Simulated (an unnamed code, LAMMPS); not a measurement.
## Molecular dynamics of 42In2O3-58Na2O (mol %) with crystalline order left by the classical run (100 atoms)

How do the atoms of 42In2O3-58Na2O (mol %) with crystalline order left by the classical run (100 atoms) move, and what local order do they keep?

Program: the unnamed code. Level of theory: Kohn-Sham DFT, PBEsol, PAW (set soft_2), plane waves. Results are calculated unless marked as measured.

### Step 1. The starting structure

The cell holds 100 atoms: 22 In, 30 Na and 48 O. Cell: a = 10.882 Å, b = 10.882 Å, c = 10.882 Å, α = 90.0°, β = 90.0°, γ = 90.0°. 100 atoms (22 Sc, 30 Na, 48 O) placed at random at 3.37 g/cm³, melted at 5000 K for 10 ps at fixed volume with the Morse and Coulomb pair potential with partial charges (Pedone, Malavasi, Menziani, Cormack and Segre, J. Phys. Chem. B 110, 11780 (2006)). Quenched from 5000 K to 300 K at 20 K/ps and fixed volume, held 10 ps at zero pressure, then minimised at fixed cell. Then Sc was replaced by In and the cell scaled by 1.021 (the potential has no terms for the new elements, so the cell is a start for a DFT relaxation).

Limits known from the start: The quench rate of 20 K/ps far exceeds what a furnace or splat quench reaches, so expect more defects and frozen-in strain than in a real sample. The network of bonds at the start is that of the classical potential that made the cell. Only the Γ point is sampled, in a cell whose shortest periodic width is 11 Å.

### Step 2. Making the structure

A classical potential makes the cell.

This step: classical MD, Morse and Coulomb pair potential with partial charges (Pedone, Malavasi, Menziani, Cormack and Segre, J. Phys. Chem. B 110, 11780 (2006)) (LAMMPS 22 Jul 2025 - Update 4).

File in.lmp:

```
# melt-quench of Sc22Na30O48
units metal
atom_style charge
boundary p p p
region box block 0 10.6409 0 10.6409 0 10.6409
create_box 3 box
mass 1 44.9559   # Sc
mass 2 22.9898   # Na
mass 3 15.9990   # O
create_atoms 1 random 22 542872 NULL overlap 1.5 maxtry 2000
create_atoms 2 random 30 542879 NULL overlap 1.5 maxtry 2000
create_atoms 3 random 48 542886 NULL overlap 1.5 maxtry 2000
pair_style hybrid/overlay pedone 5.5 coul/long 8.0
pair_coeff * * coul/long
pair_coeff 1 3 pedone 0.000333 3.144445 3.200000 2.6   # Sc-O
pair_coeff 2 3 pedone 0.023363 1.763867 3.006315 5   # Na-O
pair_coeff 3 3 pedone 0.042395 1.379316 3.618701 22   # O-O
set type 1 charge 1.8
set type 2 charge 0.6
set type 3 charge -1.2
kspace_style pppm 1.0e-4
neigh_modify delay 0 every 1 check yes
thermo_style custom step time temp pe press density
thermo_modify norm yes
timestep 0.002
thermo 100
min_style cg
minimize 1e-4 1e-4 200 2000
reset_timestep 0
velocity all create 5000 542873 mom yes dist gaussian
fix lim all nve/limit 0.05
fix lan all langevin 5000 5000 0.2 542874 zero yes
thermo 500
run 1000 post no
# [... 10 lines left out ...]
thermo 1666
fix md all npt temp 300 300 0.2 iso 0 0 2
run 5000 post no
unfix md
thermo 100
min_style cg
minimize 0 1e-3 2000 20000
write_dump all custom glass.dump id type xs ys zs modify sort id
```

The run is started by

```console
lmp -in in.lmp -log none -nocite
```

Numbers of over 12 decimals in the logs are rounded to 6 here.

The program printed:

```text
LAMMPS (22 Jul 2025 - Update 4)
Created orthogonal box = (0 0 0) to (10.6409 10.6409 10.6409)
Created 22 atoms
Created 30 atoms
Created 48 atoms
PPPM initialization ...
  G vector (1/distance) = 0.36751388
  grid = 10 10 10
  estimated relative force accuracy = 7.6514307e-05
   Step          Time           Temp          PotEng         Press         Density
         0   0              0             -1.0314794      955090.88      3.372022
        85   0.17           0             -7.7918963      39708.318      3.372022
Minimization stats:
  Stopping criterion = energy tolerance
[... 37 lines left out ...]
    128282   256.564        288.5734      -7.8755372      1909.1337      3.3439806
    128500   257            311.71609     -7.8778097     -930.35118      3.3552241
   Step          Time           Temp          PotEng         Press         Density
    128500   257            311.71609     -7.8778109     -931.31796      3.3552241
    128513   257.026        311.71609     -7.9128527     -10845.472      3.3552241
Minimization stats:
  Stopping criterion = linesearch alpha is zero
  Energy initial, next-to-last, final =
      -7.8778109268812  -7.91285271270914  -7.91285271270914
  Force two-norm initial, final = 9.1730733 0.44231225
  Iterations, force evaluations = 13 58
```

### Step 3. Single point at the start

The forces at the start show how far the geometry lies from a minimum of this functional.

File input.yaml:

```yaml
crystal:
  lattice:
    - [10.88246, 0.0, 0.0]
    - [0.0, 10.88246, 0.0]
    - [0.0, 0.0, 10.88246]
  atoms:
    - { symbol: In, position: [0.30132, 0.31981, 0.08557] }
    - { symbol: In, position: [0.67138, 0.47242, 0.596] }
    - { symbol: In, position: [0.90629, 0.76488, 0.31855] }
    - { symbol: In, position: [0.37738, 0.3916, 0.79274] }
    - { symbol: In, position: [0.84847, 0.04694, 0.2223] }
    - { symbol: In, position: [0.00197, 0.26226, 0.52619] }
    - { symbol: In, position: [0.35397, 0.04402, 0.20426] }
    - { symbol: In, position: [0.21919, 0.52318, 0.29515] }
    - { symbol: In, position: [0.10422, 0.03854, 0.06101] }
    - { symbol: In, position: [0.40185, 0.76711, 0.32155] }
    - { symbol: In, position: [0.54004, 0.28653, 0.26575] }
    - { symbol: In, position: [0.1232, 0.72457, 0.49854] }
    - { symbol: In, position: [0.66482, 0.80154, 0.15764] }
    - { symbol: In, position: [0.72364, 0.52181, 0.28735] }
    - { symbol: In, position: [0.89102, 0.40461, 0.76832] }
    - { symbol: In, position: [0.7989, 0.04893, 0.88903] }
    - { symbol: In, position: [0.38676, 0.71696, 0.62645] }
    - { symbol: In, position: [0.5874, 0.00314, 0.37793] }
    - { symbol: In, position: [0.03237, 0.2855, 0.23927] }
    - { symbol: In, position: [0.18811, 0.17975, 0.73704] }
    - { symbol: In, position: [0.48438, 0.55424, 0.12811] }
    - { symbol: In, position: [0.24755, 0.89776, 0.8266] }
    - { symbol: Na, position: [0.60443, 0.29699, 0.93362] }
    - { symbol: Na, position: [0.64937, 0.7535, 0.47069] }
    - { symbol: Na, position: [0.18325, 0.46195, 0.59894] }
    - { symbol: Na, position: [0.93369, 0.80427, 0.00564] }
    - { symbol: Na, position: [0.97676, 0.54914, 0.13003] }
    - { symbol: Na, position: [0.95278, 0.50135, 0.44543] }
    - { symbol: Na, position: [0.94146, 0.69235, 0.80126] }
    - { symbol: Na, position: [0.526, 0.97452, 0.68802] }
    - { symbol: Na, position: [0.65242, 0.78625, 0.79694] }
    - { symbol: Na, position: [0.16944, 0.79074, 0.14809] }
    - { symbol: Na, position: [0.13081, 0.60576, 0.78424] }
    - { symbol: Na, position: [0.85095, 0.99614, 0.5434] }
    - { symbol: Na, position: [0.03907, 0.2884, 0.93757] }
    - { symbol: Na, position: [0.02996, 0.93703, 0.67688] }
    - { symbol: Na, position: [0.09158, 0.00125, 0.38063] }
    - { symbol: Na, position: [0.35158, 0.68488, 0.94866] }
    - { symbol: Na, position: [0.75934, 0.56935, 0.97682] }
    - { symbol: Na, position: [0.54736, 0.59039, 0.81986] }
    - { symbol: Na, position: [0.84698, 0.71853, 0.61349] }
    - { symbol: Na, position: [0.27019, 0.22571, 0.43961] }
    - { symbol: Na, position: [0.68576, 0.203, 0.69913] }
    - { symbol: Na, position: [0.47737, 0.18251, 0.59252] }
    - { symbol: Na, position: [0.42311, 0.45877, 0.50287] }
    - { symbol: Na, position: [0.29485, 0.98794, 0.52724] }
    - { symbol: Na, position: [0.8136, 0.32814, 0.06757] }
    - { symbol: Na, position: [0.16358, 0.55466, 0.983] }
    - { symbol: Na, position: [0.49515, 0.89807, 0.97018] }
    - { symbol: Na, position: [0.75275, 0.23963, 0.42734] }
    - { symbol: Na, position: [0.60373, 0.07663, 0.07533] }
    - { symbol: Na, position: [0.41131, 0.1141, 0.91127] }
    - { symbol: O, position: [0.68099, 0.14521, 0.25647] }
    - { symbol: O, position: [0.32278, 0.56383, 0.73361] }
    - { symbol: O, position: [0.03057, 0.60302, 0.61232] }
    - { symbol: O, position: [0.31249, 0.30222, 0.63531] }
    - { symbol: O, position: [0.26679, 0.90706, 0.31244] }
    - { symbol: O, position: [0.82322, 0.24222, 0.86049] }
    - { symbol: O, position: [0.7657, 0.55227, 0.75055] }
    - { symbol: O, position: [0.97889, 0.84674, 0.4766] }
    - { symbol: O, position: [0.50973, 0.91454, 0.21046] }
    - { symbol: O, position: [0.29762, 0.64272, 0.44903] }
    - { symbol: O, position: [0.5524, 0.62332, 0.59974] }
    - { symbol: O, position: [0.96343, 0.49672, 0.9207] }
    - { symbol: O, position: [0.32878, 0.04952, 0.73574] }
    - { symbol: O, position: [0.44225, 0.13586, 0.36039] }
    - { symbol: O, position: [0.10964, 0.11108, 0.5708] }
    - { symbol: O, position: [0.42674, 0.8078, 0.79546] }
    - { symbol: O, position: [0.55812, 0.37157, 0.7266] }
    - { symbol: O, position: [0.3812, 0.4099, 0.25155] }
    - { symbol: O, position: [0.87892, 0.40625, 0.25655] }
    - { symbol: O, position: [0.19581, 0.16564, 0.18343] }
    - { symbol: O, position: [0.13842, 0.76438, 0.92065] }
    - { symbol: O, position: [0.94254, 0.16006, 0.3655] }
    - { symbol: O, position: [0.81557, 0.67873, 0.16672] }
    - { symbol: O, position: [0.32279, 0.65136, 0.17893] }
    - { symbol: O, position: [0.14428, 0.41822, 0.14318] }
    - { symbol: O, position: [0.75208, 0.89717, 0.31712] }
    [... 16 atom lines left out ...]
    - { symbol: O, position: [0.61844, 0.40292, 0.41396] }
    - { symbol: O, position: [0.56707, 0.66069, 0.27279] }
    - { symbol: O, position: [0.09498, 0.04642, 0.86661] }
    - { symbol: O, position: [0.44693, 0.19675, 0.10861] }
    - { symbol: O, position: [0.80042, 0.63084, 0.4244] }
    - { symbol: O, position: [0.62849, 0.42457, 0.14499] }
kpoints:
  mp_grid: { grid: [1, 1, 1] }
hamiltonian:
  xc: pbesol
scf:
  occupations: { method: fermi_dirac, width: 0.05 }
output:
  forces: true
  stress: true
```

The run is started by

```console
dft run input.yaml --threads 4 --pin off --max-ram 8192MiB --backend cpu --events-out ev --progress --plain --runs-dir out
```

The program printed:

```text
Engine: dft, x86_64-unknown-linux-gnu
Pseudopotentials: kind: paw
Pseudopotential: In, paw, valence charge 13, recommended cutoff 420 eV (normal), In.paw
Pseudopotential: Na, paw, valence charge 9, recommended cutoff 420 eV (normal), Na.paw
Pseudopotential: O, paw, valence charge 6, recommended cutoff 420 eV (normal), O.paw
[... 3 lines on functional and potentials left out ...]
Crystal: 100 atoms, lattice volume = 1288.787 Å³
Basis set: ecut = 420 eV, 25269 PW (Γ), exchange–correlation on 150×150×150 points (8 copies of the dense FFT grid, shifted against one another)
Bands: 522, of which v1, the nominal top of the filled ones, is band 422 counted from 1 (421 counted from 0)
Symmetry: 1 space group operations
Space group: P1 (ITA 1), of the structure as read, at distance tolerance 1.1e-4 Å
k-points: 1
[... 10 lines on functional and potentials left out ...]
Initial density: superposition of atomic densities (neutral atoms: chi_scale 0, normalization atom), corrected by the library's trained network
Initial wavefunctions: pseudopotential atomic-orbital guess
Functional: x = pbesol(κ = 0.804, μ = 0.123457), c = pbesol(β = 0.046)
SCF iter   1: F=—  HF=-192778.949980 eV  |F-HF|=—  |Δ(HF+E_count)|=         —  Δρ=1.42e-2  dr2=2.22e0  ethr=1.77e-3  ⟨swp⟩=6.0  Hψ=2101  notcnv=0  defer=25
preconditioner: auto → Resta (q_TF=auto, 2.542 Å⁻¹)  ε∞=3.4  [insulator: Δε(μ)=0.807 eV  Ē_g=18.553 eV  σ=0.050 eV  W_gap=1.00  n_scr=364 (ndim 8)  ℏωp=29.0 eV  f_vac=0.057  D(μ)=0.03/eV (n_scr^D=0)  ε∞_Penn≈3.4]
SCF iter   2: F=—  HF=-192778.360035 eV  |F-HF|=—  |Δ(HF+E_count)|=   5.90e-1  Δρ=3.54e-3  dr2=9.73e-2  ethr=2.63e-4  ⟨swp⟩=3.0  Hψ=904  notcnv=0  defer=92
SCF iter   3: F=—  HF=-192778.335633 eV  |F-HF|=—  |Δ(HF+E_count)|=   2.44e-2  Δρ=1.10e-3  dr2=1.57e-2  ethr=1.15e-5  ⟨swp⟩=2.0  Hψ=733  notcnv=0  defer=59
automatic band count: iteration 3 solves 489 bands in place of 522: the levels show a gap, and the empty bands left out lie too high to hold charge; the band table lists the bands solved (type scf.n_extra_bands for more)
SCF iter   4: F=—  HF=-192778.334019 eV  |F-HF|=—  |Δ(HF+E_count)|=   1.61e-3  Δρ=6.05e-4  dr2=4.40e-3  ethr=1.86e-6  ⟨swp⟩=2.0  Hψ=706  notcnv=0  defer=59
SCF iter   5: F=—  HF=-192778.333525 eV  |F-HF|=—  |Δ(HF+E_count)|=   4.94e-4  Δρ=2.12e-4  dr2=6.39e-4  ethr=5.21e-7  ⟨swp⟩=2.0  Hψ=706  notcnv=0  defer=59
SCF iter   6: F=—  HF=-192778.333521 eV  |F-HF|=—  |Δ(HF+E_count)|=   3.67e-6  Δρ=8.30e-5  dr2=9.74e-5  ethr=7.57e-8  ⟨swp⟩=2.0  Hψ=706  notcnv=0  defer=59
SCF iter   7: F=—  HF=-192778.331327 eV  |F-HF|=—  |Δ(HF+E_count)|=   2.19e-3  Δρ=3.94e-5  dr2=2.07e-5  ethr=1.15e-8  ⟨swp⟩=2.0  Hψ=833  notcnv=0  defer=59
SCF iter   8: F=—  HF=-192778.331331 eV  |F-HF|=—  |Δ(HF+E_count)|=   4.24e-6  Δρ=1.52e-5  dr2=3.09e-6  ethr=2.45e-9  ⟨swp⟩=2.0  Hψ=706  notcnv=0  defer=59
SCF iter   9: F=—  HF=-192778.331331 eV  |F-HF|=—  |Δ(HF+E_count)|=   2.76e-7  Δρ=5.10e-6  dr2=3.77e-7  ethr=3.66e-10  ⟨swp⟩=2.0  Hψ=724  notcnv=0  defer=59
SCF iter  10: F=-192778.331332 eV  HF=-192778.331332 eV  |F-HF|=2.81e-8  |Δ(HF+E_count)|=   1.21e-7  Δρ=1.98e-6  dr2=6.37e-8  ethr=1.18e-11  ⟨swp⟩=3.0  Hψ=1337  notcnv=0
SCF 1 converged in 10 iterations: F = -192778.331332 eV  dr2 = 6.37e-8
  greatest PAW one-centre occupation: 1.000 electrons in one spin orbital (limit 2), on the Na atom at site 50 (counted from 0), in its partial waves of l = 1
SCF converged after 10 iterations
Free energy (F): -192778.331332 eV
Harris-Foulkes:  -192778.331332 eV  (|F-HF|=2.81e-8)
Internal energy: -192778.331132 eV  (E = F + TS)
E sigma→0 (E₀):  -192778.331232 eV
Entropy (-TS):   -0.000199 eV (-0.002 meV/atom)
Fermi energy:    7.522558 eV
--- Per-component energies (eV) ---
  E_band       = -5923.239328
  E_kinetic    = 17432.303558
  E_local      = -73608.932564  (includes V_loc(G=0)·N_el)
  E_nonlocal   = 13995.164812
  E_hartree    = 27072.518600
  E_xc         = -9343.983270
  E_vxc        = -8181.981183  (∫ρ·V_xc dr)
  E_paw        = -104872.800599  (= ΣΔE_a)
  E_vpaw       = -9704.944293  (= ΣTr[D̂ρ^β])
  E_aug_tail   = 0.115144  (compensation charges beyond the density's cutoff)
  E_ewald      = -63461.241300
  E_core_change = 8.524488  (= ΣΔE_core)
  E_smearing   = -0.000199  (= −TS)
  E_closure    = -0.000000  (closes the sum)
  Σ components = -192778.331332   (vs F -192778.331332, Δ=0.00e0)
--- Forces (eV/Å), atoms counted from 1 ---
  atom   1  In     0.08025389    -0.29469553     0.19252707
  atom   2  In    -0.10273460     0.28610675    -0.18876703
  atom   3  In    -0.07193408    -0.06288757    -0.08732929
  atom   4  In    -0.28272587     0.15026356    -0.50056469
  atom   5  In    -0.06424312    -0.06323410    -0.53240232
  atom   6  In     0.20630776    -0.47902859     0.40451560
  atom   7  In    -0.32924754    -0.29190255     0.27295535
  atom   8  In     0.21020194     0.01152340     0.05665918
  atom   9  In     0.01447398     0.15802543    -0.31738759
  atom  10  In    -0.12032210     0.42296493     0.05580002
  atom  11  In    -0.20564408    -0.12486562     0.02053019
  atom  12  In    -0.03123463    -0.38913168     0.17791274
  atom  13  In    -0.07345016    -0.28472543     0.17924883
  atom  14  In     0.18130960     0.15790492     0.40939670
[...]
atom  99  O     -0.04306037     0.09128183     0.53784693
  atom 100  O      0.52867533    -0.43113377    -0.74029372
  max |Σ_I F_I| component: 6.72e-5 eV/Å
--- Stress (GPa, compression-positive) ---
        3.786146      -1.802246       5.584633
       -1.802246       0.883799      -1.125769
        5.584633      -1.125769      -0.565780
  P = ⅓ Tr σ = 1.3681 GPa (13.681 kbar)
```

It took 15 s on 4 threads of Intel Xeon 6975P-C (Granite Rapids), shared host; peak memory 2.1 GiB.

Numbers from this run:

| Item | Value |
| --- | --- |
| free energy | -192778.3313 eV |
| free energy per atom | -1927.7833 eV/atom |
| SCF cycles | 10 |
| pressure | 1.368 GPa |
| r.m.s. force component | 0.3567 eV/Å |
| longest force | 1.274 eV/Å |
| Fermi energy | 7.523 eV |

The r.m.s. force component of 0.36 eV/Å and the pressure of 1.4 GPa set the starting point.

Neighbours are counted within 3.09 Å (O-Na), 2.73 Å (O-In).

Length of the force by element and coordination:

```csv
element,coordination,atoms,mean length of the force (eV/Å),spread,least,most
In,all,22,0.402,0.155,0.129,0.678
In,4,1,0.379,0,0.379,0.379
In,5,6,0.466,0.118,0.355,0.66
In,6,15,0.378,0.166,0.129,0.678
Na,all,30,0.563,0.248,0.211,1.10
Na,5,19,0.646,0.250,0.240,1.10
Na,6,8,0.399,0.160,0.211,0.677
Na,7,3,0.474,0.155,0.331,0.690
O,all,48,0.643,0.245,0.165,1.27
O,5,11,0.410,0.173,0.165,0.780
O,6,27,0.680,0.202,0.383,1.08
O,7,9,0.802,0.253,0.393,1.27
O,8,1,0.780,0,0.780,0.780
```

[end of part 1 of 3]

[Logs are printed without paths, hosts, clocks, repeated set-up lines and the standing remarks that a program may print on its own settings, such as how far it seeks lower states.]

[Hosts, paths, dates, database ids (printed as entryN), source tags and the programs' standing remarks are cut or masked in the printed files.]
